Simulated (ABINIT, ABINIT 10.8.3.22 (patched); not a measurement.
# KBr (Pm-3m): one start, several treatments of the self-energy

Aim: compare treatments of exchange, screening and correlation for the gap of KBr (Pm-3m).

Program: ABINIT 10.8.3.22 (patched build). Level of theory: LDA and many-body steps on it, plane waves. Results are calculated unless marked as measured.

## (1) The structure

Symmetry: Pm-3m, No. 221, cubic system. Conventional cell: a = 4.043 Å, b = 4.043 Å, c = 4.043 Å, α = 90.00°, β = 90.00°, γ = 90.00°. K has 8 Br at 3.50 Å nearest. Nearest to Br lie 8 K at 3.50 Å. Farther neighbours and most contacts between anions are not listed.

As a file:

```cif
data_structure
_symmetry_space_group_name_H-M 'Pm-3m'
_symmetry_Int_Tables_number 221
_cell_length_a 4.0435
_cell_length_b 4.0435
_cell_length_c 4.0435
_cell_angle_alpha 90.000
_cell_angle_beta 90.000
_cell_angle_gamma 90.000
_cell_volume 66.11
loop_
_atom_site_label
_atom_site_type_symbol
_atom_site_symmetry_multiplicity
_atom_site_Wyckoff_symbol
_atom_site_fract_x
_atom_site_fract_y
_atom_site_fract_z
_atom_site_occupancy
K1 K 1 a 0.00000 0.00000 0.00000 1
Br1 Br 1 b 0.50000 0.50000 0.50000 1
```

The cell and positions are those that the Materials Project relaxed with its own functionals (PBE, PBE+U or r2SCAN), kept fixed. This is not the form that KBr usually takes at ambient conditions.

## (2) Empty states on the mesh, 2×2×2 mesh, 61 bands

This step: ABINIT 10.8.3.22 (patched build); DFT, LDA, plane waves, norm-conserving pseudopotentials.

The sums over transitions need many empty states on a uniform mesh; this step solves for them.

File run.abi:

```
acell 3*1.0 Angstrom
rprim 
  4.043499000000 0.000000000000 0.000000000000
  0.000000000000 4.043499000000 0.000000000000
  0.000000000000 0.000000000000 4.043499000000
ntypat 2
znucl 19 35
natom 2
typat 1 2
xred 
  0.000000000000 0.000000000000 0.000000000000
  0.500000000000 0.500000000000 0.500000000000
pp_dirpath "pseudos"
pseudos "K.upf, Br.upf"
ecut 32
ngkpt 2 2 2
nshiftk 1
shiftk 0 0 0
kptopt 1
chksymbreak 0
iscf -2
irdden 1
istwfk *1
nband 61
nbdbuf 4
tolwfr 1e-09
nstep 60
prtvol 0
indata_prefix "in"
outdata_prefix "out"
tmpdata_prefix "tmp"
```

Started as:

```
> abinit run.abi > log
```

Numbers of over 12 decimals in the logs are rounded to 6 here.

Output:

```text
.Version 10.8.3.22 of ABINIT. v10.8.2 released Aug 2026.

 Symmetries : space group Pm -3 m (#221); Bravais cP (primitive cubic)
[... echo of the input left out ...]
== DATASET  1 ==================================================================
-   mpi_nproc: 1, omp_nthreads: -1 (-1 if OMP is not activated)

--- !DatasetInfo
iteration_state: {dtset: 1, }
dimensions: {natom: 2, nkpt: 4, mband: 61, nsppol: 1, nspinor: 1, nspden: 1, mpw: 3900, }
cutoff_energies: {ecut:  32.0, pawecutdg:  -1.0, }
[...]
1.19610    1.40974    1.42375    1.42375    1.42375    1.42847    1.42847    1.42847
   1.46362    1.46362    1.46362    1.53376    1.53376    1.53376    1.60730    1.60730
   1.60730    1.62653    1.62914    1.62914    1.65719
 prteigrs : prtvol=0 or 1, do not print more k-points.

== END DATASET(S) ==============================================================
================================================================================

 -outvars: echo values of variables after computation  --------
            nband          61
             nkpt           4
          spgroup         221
 [... the other variables as echoed above ...]

 Calculation completed.
```

Elapsed: 35 s, on 1 MPI rank of Arm Neoverse N1, shared host; peak memory 0.07 GiB.

Numbers from this step:

```yaml
gap: 3.473 eV
k_of_the_valence_top: 0.5, 0.5, 0
k_of_the_conduction_bottom: 0, 0, 0
least_direct_gap: 3.741 eV
k_points_computed: 4
lowest_point_of_the_top_converged_band_above_the_valence_top: 41.69 eV
```

On this mesh the gap is 3.473 eV.

The density comes from a self-consistent run that is not shown.

## (3) Screening, 2×2×2 mesh, 57 bands, screening to 122.5 eV

The RPA dielectric matrix is built and inverted for each q.

This step: RPA screening on LDA, plane waves, norm-conserving pseudopotentials.

run.abi, as its differences from that of step 2:

```diff
@@ -20,10 +20,11 @@
 chksymbreak 0
-iscf -2
-irdden 1
 istwfk *1
-nband 61
-nbdbuf 4
-tolwfr 1e-09
-nstep 60
-prtvol 0
+occopt 1
+irdwfk 1
+optdriver 3
+nband 57
+ecuteps 4.5
+inclvkb 2
+awtr 1
+symchi 1
 indata_prefix "in"
```

Started as:

```
> abinit run.abi > log
```

Output:

```text
.Version 10.8.3.22 of ABINIT. v10.8.2 released Aug 2026.

 Symmetries : space group Pm -3 m (#221); Bravais cP (primitive cubic)
[... echo of the input left out ...]
== DATASET  1 ==================================================================
-   mpi_nproc: 1, omp_nthreads: -1 (-1 if OMP is not activated)

--- !DatasetInfo
iteration_state: {dtset: 1, }
dimensions: {natom: 2, nkpt: 4, mband: 57, nsppol: 1, nspinor: 1, nspden: 1, mpw: 3900, }
cutoff_energies: {ecut:  32.0, pawecutdg:  -1.0, }
electrons: {nelect:   1.60000000E+01, charge:   0.00000000E+00, occopt:   1.00000000E+00, tsmear:   1.00000000E-02, }

 SCREENING: Calculation of the susceptibility and dielectric matrices

 Based on a program developped by R.W. Godby, V. Olevano, G. Onida, and L. Reining.
 Incorporated in ABINIT by V. Olevano, G.-M. Rignanese, and M. Torrent.
.Using double precision arithmetic ; gwpc =  8

[... cell and pseudopotentials left out ...]
--------------------------------------------------------------------------------

 ==== K-mesh for the wavefunctions ====
 Number of points in the irreducible wedge :     4
[... list of points left out ...]
 Together with 48 symmetry operations and time-reversal symmetry
 yields     8 points in the full Brillouin Zone.

 ==== Q-mesh for the screening function ====
 Number of points in the irreducible wedge :     4
[... list of points left out ...]
 Together with 48 symmetry operations and time-reversal symmetry
 yields     8 points in the full Brillouin Zone.

 setmesh: FFT mesh size selected  =    27x   27x   27
          total number of points  =        19683

 vcoul_init : cutoff-mode = AUXILIARY_FUNCTION
 q-points for optical limit:   1
     1)      0.000010    0.000020    0.000030

- screening: taking advantage of time-reversal symmetry
- Maximum band index for partially occupied states nbvw = 8
- Remaining bands to be divided among processors   nbcw = 49
- Number of bands treated by each node ~49

 Number of electrons calculated from density =   16.0000; Expected =   16.0000
 average of density, n =  0.035863
 r_s =    1.8811
 omega_plasma =   18.2676 [eV]

 calculating chi0 at frequencies [eV] :
  1    0.000000E+00    0.000000E+00
  2    0.000000E+00    1.826759E+01

--------------------------------------------------------------------------------
  q-point number  1        q = ( 0.000000, 0.000000, 0.000000) [r.l.u.]
--------------------------------------------------------------------------------
[... chi0 elements left out ...]
 For q-point:  0.000010 0.000020 0.000030
  dielectric constant =   3.6045
  dielectric constant without local fields =   4.2534

  Average fulfillment of the sum rule on Im[epsilon] for q-point    1 :     62.94  [%]
[... wings left out ...]
  q-point number  2        q = ( 0.500000, 0.000000, 0.000000) [r.l.u.]
--------------------------------------------------------------------------------
[... chi0 elements left out ...]
  Average fulfillment of the sum rule on Im[epsilon] for q-point    2 :     72.35  [%]

 [... 2 further q-points ...]
```

Elapsed: 10 s, on 1 MPI rank; peak memory 0.15 GiB.

Numbers from this step:

```
ε∞ with local fields, on this mesh, along the program's q direction : 3.604
the same without local fields                                       : 4.253
plasma frequency                                                    : 18.27 eV
plane waves in the screening matrix                                 : 203
```

Local fields lower ε∞ by 15 %. On a Γ-centred mesh this coarse the value itself is usually too large, while a short band sum pulls it down.

## (4) G0W0, Godby-Needs plasmon pole

The self-energy is evaluated for the states that the input lists, and the levels follow from it, in one-shot runs by the linearised quasiparticle equation.

This step: G0W0 on LDA, plane waves, norm-conserving pseudopotentials.

run.abi, as its differences from that of step 3:

```diff
@@ -23,8 +23,17 @@
 irdwfk 1
-optdriver 3
+optdriver 4
 nband 57
+gwcalctyp 0
+ecutsigx 32
+symsigma 1
+nkptgw 2
+kptgw 
+  0.5000000000 0.5000000000 0.0000000000
+  0.0000000000 0.0000000000 0.0000000000
+bdgw 
+  6 10
+  6 11
 ecuteps 4.5
-inclvkb 2
-awtr 1
-symchi 1
+irdscr 1
+ppmodel 1
 indata_prefix "in"
```

Started as:

```
> abinit run.abi > log
```

Output:

```text
.Version 10.8.3.22 of ABINIT. v10.8.2 released Aug 2026.

 Symmetries : space group Pm -3 m (#221); Bravais cP (primitive cubic)
[... echo of the input left out ...]
== DATASET  1 ==================================================================
-   mpi_nproc: 1, omp_nthreads: -1 (-1 if OMP is not activated)

--- !DatasetInfo
iteration_state: {dtset: 1, }
dimensions: {natom: 2, nkpt: 4, mband: 57, nsppol: 1, nspinor: 1, nspden: 1, mpw: 3900, }
cutoff_energies: {ecut:  32.0, pawecutdg:  -1.0, }
electrons: {nelect:   1.60000000E+01, charge:   0.00000000E+00, occopt:   1.00000000E+00, tsmear:   1.00000000E-02, }

 SIGMA: Calculation of the GW corrections

 Based on a program developped by R.W. Godby, V. Olevano, G. Onida, and L. Reining.
 Incorporated in ABINIT by V. Olevano, G.-M. Rignanese, and M. Torrent.
.Using double precision arithmetic ; gwpc =  8

[... cell and pseudopotentials left out ...]
--------------------------------------------------------------------------------

 ==== K-mesh for the wavefunctions ====
 Number of points in the irreducible wedge :     4
[... list of points left out ...]
 Together with 48 symmetry operations and time-reversal symmetry
 yields     8 points in the full Brillouin Zone.

 ==== Q-mesh for screening function ====
 Number of points in the irreducible wedge :     4
[... list of points left out ...]
 Together with 48 symmetry operations and time-reversal symmetry
 yields     8 points in the full Brillouin Zone.

 vcoul_init : cutoff-mode = AUXILIARY_FUNCTION
 q-points for optical limit:   1
     1)      0.000010    0.000020    0.000030
 setmesh: FFT mesh size selected  =    40x   40x   40
          total number of points  =        64000

 Number of electrons calculated from density =   16.0000; Expected =   16.0000
 average of density, n =  0.035863
 r_s =    1.8811
 omega_plasma =   18.2676 [eV]

 === KS Band Gaps ===
  >>>> For spin  1
   Minimum direct gap =   3.7415 [eV], located at k-point      :   0.0000  0.0000  0.0000
   Fundamental gap    =   3.4734 [eV], Top of valence bands at :   0.5000  0.5000  0.0000
                                       Bottom of conduction at :   0.0000  0.0000  0.0000
 SIGMA fundamental parameters:
 PLASMON POLE MODEL  1
 number of plane-waves for SigmaX                 3887
 number of plane-waves for SigmaC and W            203
 number of plane-waves for wavefunctions          3887
 number of bands                                    57
 number of independent spin polarizations            1
 number of spinorial components                      1
 number of k-points in IBZ                           4
 number of q-points in IBZ                           4
 number of symmetry operations                      48
 number of k-points in BZ                            8
 number of q-points in BZ                            8
 number of frequencies for dSigma/dE                 9
 frequency step for dSigma/dE [eV]                0.25
 number of omega for Sigma on real axis              0
 max omega for Sigma on real axis  [eV]           0.00
 zcut for avoiding poles [eV]                     0.10

 EPSILON^-1 parameters (SCR file):
 dimension of the eps^-1 matrix on file            203
 dimension of the eps^-1 matrix used               203
 number of plane-waves for wavefunctions          3887
 number of bands                                    57
 number of q-points in IBZ                           4
 number of frequencies                               2
 number of real frequencies                          1
 number of imag frequencies                          1

 matrix elements of self-energy operator (all in [eV])

 Perturbative Calculation

--- !SelfEnergy_ee
iteration_state: {dtset: 1, }
kpoint     : [   0.500,    0.500,    0.000, ]
spin       : 1
KS_gap     :    4.912
QP_gap     :    7.362
Delta_QP_KS:    2.449
data: !SigmaeeData |
     Band     E0 <VxcDFT>   SigX SigC(E0)      Z dSigC/dE  Sig(E)    E-E0       E
        6  -0.485 -11.786 -15.596   2.353   0.792  -0.262 -12.940  -1.154  -1.640
        7  -0.485 -11.786 -15.596   2.353   0.792  -0.262 -12.940  -1.154  -1.640
        8   0.934 -12.877 -16.623   2.392   0.807  -0.238 -13.970  -1.093  -0.159
        9   5.846  -7.855  -3.158  -3.097   0.847  -0.180  -6.499   1.356   7.202
       10   7.173  -9.021  -3.831  -3.116   0.844  -0.186  -7.271   1.750   8.923

--- !SelfEnergy_ee
iteration_state: {dtset: 1, }
kpoint     : [   0.000,    0.000,    0.000, ]
spin       : 1
KS_gap     :    3.741
QP_gap     :    6.106
Delta_QP_KS:    2.365
data: !SigmaeeData |
     Band     E0 <VxcDFT>   SigX SigC(E0)      Z dSigC/dE  Sig(E)    E-E0       E
        6   0.666 -12.659 -16.413   2.367   0.807  -0.238 -13.779  -1.120  -0.454
        7   0.666 -12.659 -16.413   2.367   0.807  -0.238 -13.779  -1.120  -0.454
        8   0.666 -12.659 -16.413   2.367   0.807  -0.238 -13.779  -1.120  -0.454
        9   4.407  -7.880  -3.262  -3.146   0.846  -0.182  -6.635   1.245   5.652
       10   6.528  -8.328  -3.363  -3.072   0.847  -0.181  -6.725   1.603   8.130
       11   6.528  -8.328  -3.363  -3.072   0.847  -0.181  -6.725   1.603   8.130

== END DATASET(S) ==============================================================
================================================================================

 -outvars: echo values of variables after computation  --------
           etotal      0.0000000000E+00
            nband          57
             nkpt           4
          spgroup         221
 [... the other variables as echoed above ...]

 Calculation completed.
```

It took 14 s on 1 MPI rank; peak memory 0.17 GiB.

Numbers from this step:

```yaml
g0w0_gap_on_the_points_computed: 5.811 eV
starting_gap_on_the_mesh: 3.473 eV
k_of_the_valence_top: 0.5, 0.5, 0
k_of_the_conduction_bottom: 0, 0, 0
z_at_the_valence_top: 0.807
z_at_the_conduction_bottom: 0.846
least_direct_g0w0_gap_on_the_computed_points: 6.106 eV
```

The gap on the mesh goes from 3.47 eV to 5.81 eV, a correction of +2.34 eV.

## (5) G0W0, Hybertsen-Louie plasmon pole

run.abi, as its differences from that of step 4:

```diff
@@ -37,3 +37,3 @@
 irdscr 1
-ppmodel 1
+ppmodel 2
 indata_prefix "in"
```

Started as:

```
> abinit run.abi > log
```

Output:

```text
.Version 10.8.3.22 of ABINIT. v10.8.2 released Aug 2026.

 Symmetries : space group Pm -3 m (#221); Bravais cP (primitive cubic)
[... echo of the input left out ...]
== DATASET  1 ==================================================================
-   mpi_nproc: 1, omp_nthreads: -1 (-1 if OMP is not activated)

--- !DatasetInfo
iteration_state: {dtset: 1, }
dimensions: {natom: 2, nkpt: 4, mband: 57, nsppol: 1, nspinor: 1, nspden: 1, mpw: 3900, }
cutoff_energies: {ecut:  32.0, pawecutdg:  -1.0, }
electrons: {nelect:   1.60000000E+01, charge:   0.00000000E+00, occopt:   1.00000000E+00, tsmear:   1.00000000E-02, }

 SIGMA: Calculation of the GW corrections

 Based on a program developped by R.W. Godby, V. Olevano, G. Onida, and L. Reining.
 Incorporated in ABINIT by V. Olevano, G.-M. Rignanese, and M. Torrent.
.Using double precision arithmetic ; gwpc =  8

[... cell and pseudopotentials left out ...]
--------------------------------------------------------------------------------

 ==== K-mesh for the wavefunctions ====
 Number of points in the irreducible wedge :     4
[... list of points left out ...]
 Together with 48 symmetry operations and time-reversal symmetry
 yields     8 points in the full Brillouin Zone.

 ==== Q-mesh for screening function ====
 Number of points in the irreducible wedge :     4
[... list of points left out ...]
 Together with 48 symmetry operations and time-reversal symmetry
 yields     8 points in the full Brillouin Zone.

 vcoul_init : cutoff-mode = AUXILIARY_FUNCTION
 q-points for optical limit:   1
     1)      0.000010    0.000020    0.000030
 setmesh: FFT mesh size selected  =    40x   40x   40
          total number of points  =        64000

 Number of electrons calculated from density =   16.0000; Expected =   16.0000
[...]
number of omega for Sigma on real axis              0
 max omega for Sigma on real axis  [eV]           0.00
 zcut for avoiding poles [eV]                     0.10

 EPSILON^-1 parameters (SCR file):
 dimension of the eps^-1 matrix on file            203
 dimension of the eps^-1 matrix used               203
 number of plane-waves for wavefunctions          3887
 number of bands                                    57
 number of q-points in IBZ                           4
 number of frequencies                               2
 number of real frequencies                          1
 number of imag frequencies                          1

 matrix elements of self-energy operator (all in [eV])

 Perturbative Calculation

--- !SelfEnergy_ee
iteration_state: {dtset: 1, }
kpoint     : [   0.500,    0.500,    0.000, ]
spin       : 1
KS_gap     :    4.912
QP_gap     :    7.437
Delta_QP_KS:    2.525
data: !SigmaeeData |
     Band     E0 <VxcDFT>   SigX SigC(E0)      Z dSigC/dE  Sig(E)    E-E0       E
        6  -0.485 -11.786 -15.596   2.052   0.855  -0.170 -13.289  -1.503  -1.989
        7  -0.485 -11.786 -15.596   2.052   0.855  -0.170 -13.289  -1.503  -1.989
        8   0.934 -12.877 -16.623   2.156   0.856  -0.169 -14.237  -1.360  -0.426
[...]
--- !SelfEnergy_ee
iteration_state: {dtset: 1, }
kpoint     : [   0.000,    0.000,    0.000, ]
spin       : 1
KS_gap     :    3.741
QP_gap     :    6.200
Delta_QP_KS:    2.459
data: !SigmaeeData |
     Band     E0 <VxcDFT>   SigX SigC(E0)      Z dSigC/dE  Sig(E)    E-E0       E
[...]
10   6.528  -8.328  -3.363  -3.309   0.872  -0.146  -6.884   1.444   7.972
       11   6.528  -8.328  -3.363  -3.309   0.872  -0.146  -6.884   1.444   7.972

== END DATASET(S) ==============================================================
================================================================================

 -outvars: echo values of variables after computation  --------
           etotal      0.0000000000E+00
            nband          57
             nkpt           4
          spgroup         221
 [... the other variables as echoed above ...]

 Calculation completed.
```

Run time: 14 s. Hardware: 1 MPI rank; peak memory 0.17 GiB.

This step gave:

```yaml
g0w0_gap_on_the_points_computed: 5.904 eV
starting_gap_on_the_mesh: 3.473 eV
k_of_the_valence_top: 0.5, 0.5, 0
k_of_the_conduction_bottom: 0, 0, 0
z_at_the_valence_top: 0.856
z_at_the_conduction_bottom: 0.872
least_direct_g0w0_gap_on_the_computed_points: 6.201 eV
```

Against G0W0 in ABINIT (2×2×2 mesh, 57 bands, screening to 122.5 eV, Godby-Needs plasmon pole), the gap moves by +0.093 eV.

## (6) G0W0, von der Linden-Horsch plasmon pole

run.abi, as its differences from that of step 5:

```diff
@@ -37,3 +37,3 @@
 irdscr 1
-ppmodel 2
+ppmodel 3
 indata_prefix "in"
```

Started as:

```
> abinit run.abi > log
```

Output:

```text
.Version 10.8.3.22 of ABINIT. v10.8.2 released Aug 2026.

 Symmetries : space group Pm -3 m (#221); Bravais cP (primitive cubic)
[... echo of the input left out ...]
== DATASET  1 ==================================================================
-   mpi_nproc: 1, omp_nthreads: -1 (-1 if OMP is not activated)

--- !DatasetInfo
iteration_state: {dtset: 1, }
dimensions: {natom: 2, nkpt: 4, mband: 57, nsppol: 1, nspinor: 1, nspden: 1, mpw: 3900, }
cutoff_energies: {ecut:  32.0, pawecutdg:  -1.0, }
[...]
Band     E0 <VxcDFT>   SigX SigC(E0)      Z dSigC/dE  Sig(E)    E-E0       E
[...]
10   6.528  -8.328  -3.363  -3.279   0.886  -0.128  -6.833   1.495   8.023
       11   6.528  -8.328  -3.363  -3.279   0.886  -0.128  -6.833   1.495   8.023

== END DATASET(S) ==============================================================
================================================================================

 -outvars: echo values of variables after computation  --------
           etotal      0.0000000000E+00
            nband          57
             nkpt           4
          spgroup         221
 [... the other variables as echoed above ...]

 Calculation completed.
```

It took 7 s on 1 MPI rank; peak memory 0.17 GiB.

Numbers from this step:

```
G0W0 gap on the points computed              : 5.912 eV
starting gap on the mesh                     : 3.473 eV
k of the valence top                         : 0.5, 0.5, 0
k of the conduction bottom                   : 0, 0, 0
least direct G0W0 gap on the computed points : 6.223 eV
```

Against G0W0 in ABINIT (2×2×2 mesh, 57 bands, screening to 122.5 eV, Godby-Needs plasmon pole), the gap moves by +0.101 eV.

[end of part 1 of 3]

[Paths, hosts, dates, memory and timing lines, banners, echoed tables and standing remarks are left out of the program output.]

[Logs are printed without paths, hosts, clocks, repeated set-up lines and the standing remarks that a program may print on its own settings, such as how far it seeks lower states.]

[Runs of the session that timed out or met a known fault of the program may be left out.]

[Hosts, paths, dates, database ids (printed as entryN), source tags and the programs' standing remarks are cut or masked in the printed files.]

[G0W0 gaps are taken among the corrected bands and points alone; a level outside them can change the order at an edge.]

[Where the unnamed code stands beside ABINIT at settings called matched, ABINIT's density can come from a denser mesh and the files from another edition; pairs whose starting gaps differed by over 0.03 eV were left out, so agreement reads better than it is.]
